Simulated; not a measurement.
# Sharvin conductance of Al (Fm-3m), part 2 of 2

Wanted: the ballistic conductance of Al (Fm-3m) along low-index directions, as a figure of merit for narrow wires.

unnamed code; plane-wave DFT, PBE, PAW files; ballistic transport by layer matching (Landauer), zero bias.

So far, lead conductance per cell (G₀): step 3 (current along the normal of (100)) 1.62.

## Step 7: Sums over the Fermi surface

This step: plane-wave DFT, PBE, PAW files; ballistic transport by layer matching (Landauer), zero bias; Drude sums at 300 K from the states by energy.

This step gave:

- neutral level: 0.004507 eV from the run's Fermi level
- DOS at the Fermi level: 0.4100 states/eV a cell
- DOS at the Fermi level per atom: 0.4100 states/eV an atom
- plasma energies: 12.46, 12.46, 12.46 eV
- r.m.s. Fermi speed: 1549875 m/s
- resistivity × relaxation time, principal values: 3.15e-22, 3.15e-22, 3.15e-22 Ω m s
- resistivity × relaxation time: 3.15e-22 Ω m s

Conductivity over relaxation time, 300 K, Cartesian axes of the cell (S/(m s)):

```
3171660000000000131072                      0                      0
                     0 3171660000000000131072                      0
                     0                      0 3171660000000000131072
```

The density of states, thermal kernel of 300 K by energy, zero at the neutral level; read off at these points:

```csv
energy (eV),"density of states, thermal kernel of 300 K (states/eV a cell)"
-1.50,0.363
-1.35,0.373
-1.20,0.381
-1.05,0.389
-0.95,0.397
-0.85,0.403
-0.80,0.400
-0.65,0.386
-0.50,0.374
-0.35,0.385
-0.20,0.392
-0.05,0.406
0.00,0.410
0.05,0.412
0.20,0.419
0.35,0.421
0.50,0.422
0.65,0.423
0.80,0.422
0.95,0.421
1.05,0.422
1.20,0.428
1.35,0.433
1.50,0.436
```

Squared plasma energy, xx = yy = zz against chemical potential, zero at the neutral level:

chemical potential (eV), squared plasma energy, xx = yy = zz (eV²) and a bar from the least value:
```
    -1.50        131 
    -1.40        134 #
    -1.30        136 ##
    -1.20        139 ####
    -1.10        142 #####
    -1.00        144 ######
    -0.90        146 #######
    -0.80        148 #######
    -0.65        148 ########
    -0.55        147 #######
    -0.45        147 #######
    -0.35        147 #######
    -0.25        148 ########
    -0.15        150 #########
    -0.05        153 ##########
     0.00        155 ###########
     0.05        157 ############
     0.15        161 ##############
     0.25        165 ###############
     0.35        168 #################
     0.45        171 ##################
     0.55        174 ####################
     0.65        177 #####################
     0.80        180 #######################
     0.90        183 ########################
     1.00        185 ########################
     1.10        187 #########################
     1.20        189 ##########################
     1.30        191 ############################
     1.40        194 #############################
     1.50        197 ##############################
```

The last column is rho x lambda for a spherical Fermi surface alone. Sharvin, by row:

```csv
run,G per area (S/m²),0.75 / (G per area) (Ω m²)
hkl100,1.53e15,4.89e-16
hkl110,1.47e15,5.11e-16
hkl111,1.48e15,5.07e-16
hkl210,1.50e15,5.00e-16
```

## Step 8: Transmission mesh of span 20 Å

This rung of the mesh ladder takes 10×10 points.

This step: plane-wave DFT, PBE, PAW files; ballistic transport by layer matching (Landauer), zero bias.

The input, input.yaml:

```yaml
crystal:
  lattice:
    - [2.862347037, 0.0, 0.0]
    - [-1.4311735185, 2.4788652485, 0.0]
    - [0.0, 0.0, 7.0112897075]
  atoms:
    - { symbol: Al, position: [0.0, 0.0, 0.0] }
    - { symbol: Al, position: [0.3333333333, 0.6666666667, 0.3333333333] }
    - { symbol: Al, position: [0.6666666667, 0.3333333333, 0.6666666667] }
hamiltonian:
  xc: pbe
scf:
  occupations: { method: methfessel_paxton, width: 0.1 }
kpoints:
  mp_grid: { grid: [16, 16, 6] }
output:
  transmission:
    leads: [[0, 0]]
    kmesh: [10, 10]
    e_range: [-0.27, 0.27]
    de: 0.036
```

The run is started by

```console
dft run input.yaml --threads 4 --pin off --max-ram 14336MiB --backend cpu --events-out ev --progress --plain --runs-dir out
```

Wall time 3.7 s (4 threads of Arm Neoverse V1, shared host); peak memory 0.34 GiB; 12 s of CPU time.

The run finished with changed settings (output.transmission.kmesh = [10, 10]); it serves as a test.

## Step 9: Transmission mesh of span 40 Å

This rung of the mesh ladder takes 18×18 points.

input.yaml: that of step 8 with these lines changed.

```diff
@@ -18,3 +18,3 @@
     leads: [[0, 0]]
-    kmesh: [10, 10]
+    kmesh: [18, 18]
     e_range: [-0.27, 0.27]
```

Elapsed: 7.7 s, on 4 threads; peak memory 0.34 GiB.

The run finished with changed settings (output.transmission.kmesh = [18, 18]); it serves as a test.

## Step 10: Transmission mesh of span 130 Å: output.transmission.kmesh = [54, 54]

This rung of the mesh ladder takes 54×54 points.

input.yaml: that of step 9 with these lines changed.

```diff
@@ -18,3 +18,3 @@
     leads: [[0, 0]]
-    kmesh: [18, 18]
+    kmesh: [54, 54]
     e_range: [-0.27, 0.27]
```

Wall time 49 s (4 threads); peak memory 0.34 GiB; 2.8 min of CPU time.

Numbers from this step:

* free energy: -1612.5168 eV
* Fermi energy: 7.912 eV
* cell area: 7.095 Å²
* ballistic conductance of the lead: 1.48e15 S/m²
* estimated errors of the lead's conductance: 0, 1.3, 0.4 % (band edges, k-mesh, distance from neutral)
* lead conductance per cell: 1.354 G₀

Per spin. Open channels, zone mean, lead against energy, zero at the Fermi level:

```csv
energy (eV),"open channels, zone mean, lead"
-0.270,1.28
-0.234,1.29
-0.198,1.29
-0.162,1.29
-0.126,1.30
-0.090,1.31
-0.054,1.33
-0.018,1.35
0.018,1.36
0.054,1.38
0.090,1.38
0.126,1.39
0.162,1.40
0.198,1.41
0.234,1.42
0.270,1.42
```

Open channels over k1 and k2. At -0.0180 eV from the Fermi level (the log's summary may quote the solved energy on the other side of it).

Ten even steps from '_' (0.00) to '@' (2.51), each cell a mean:
```
####++==**####====++****++++**##############**==############
##==++######++------==**######++++**######%%##==++##%%%%####
++**######**==----------==++######****####@@++--__::++%%####
==######++--------------------++**####****####==____..++####
##**++==--------------------------====++++##**==::::::::++++
==--------------------------------------------++##**++**##++
**==------------------------------------------++####%%@@####
++##++----------------------------------------==##++########
**####==--------------------------------------==**##**######
##++####==--------------------------------------==####++####
##****##**----------------------------------------**##**++##
####++####++----------------------------------------####++**
######++####==--------------------------------------==####++
########**##++----------------------------------------==##++
++########++**------------------------------------------==**
####%%@@######==------------------------------------------++
==++**====++++--====--------------------------------------==
**##++....__..**##**##**++====----------------------==**####
**####==::__::==####++**######++==----------------++######++
####%%@@++::..==%%@@####**++########====--------++######**==
############++**############**++**######==----==######++==##
##########****==**##**############****++****==**##==++++####
```
Columns: k1 (b1) from -0.5 to 0.481; rows upwards: k2 (b2) from -0.5 to 0.481.

## Step 11: Conductance against the mesh

This step: plane-wave DFT, PBE, PAW files; ballistic transport by layer matching (Landauer), zero bias; conductance against the mesh across the current.

Table of ballistic conductance of the lead by span of the mesh:

```csv
span of the mesh (Å),ballistic conductance of the lead (S/m²)
20.0,1.5e15
40.0,1.5e15
80.0,1.5e15
130.0,1.5e15
```

## Step 12: Results

```yaml
sharvin_conductance_along_the_normal_of_100: 1.5e15 S/m²
sharvin_conductance_along_the_normal_of_110: 1.5e15 S/m²
sharvin_conductance_along_the_normal_of_111: 1.5e15 S/m²
sharvin_conductance_along_the_normal_of_210: 1.5e15 S/m²
dos_at_the_fermi_level_per_atom: 0.410 states/eV an atom
r_m_s_fermi_speed: 1.5e6 m/s
resistivity_x_relaxation_time: 3.2e-22 Ω m s
```

What this shows: Al (Fm-3m) conducts ballistically at 1.5 to 1.5×10¹⁵ S/m², above copper's free-electron value, G0 k_F²/4π = 1.14×10¹⁵ S/m² for k_F = 1.36 Å⁻¹. The mean over these directions is 1.5×10¹⁵ S/m²; for a spherical Fermi surface 3/(4 G/A) would give ρλ = 5.0×10⁻¹⁶ Ω m², and narrow wires want a small ρλ. The best direction conducts 4.6 % more than the worst; with an error estimate of up to 5.9 % on each value, that isn't resolved. With the measured resistivity, 2.733 µΩ cm at 300 K (CRC Handbook of Chemistry and Physics, 84th ed., 2003, Electrical Resistivity of Pure Metals), ρτ gives a relaxation time of 12 fs and a mean free path near 18 nm. A ballistic conductance counts channels; it says nothing of how often electrons scatter.

[Logs are printed without paths, hosts, clocks, repeated set-up lines and the standing remarks that a program may print on its own settings, such as how far it seeks lower states.]

[Hosts, paths, dates, database ids (printed as entryN), source tags and the programs' standing remarks are cut or masked in the printed files.]
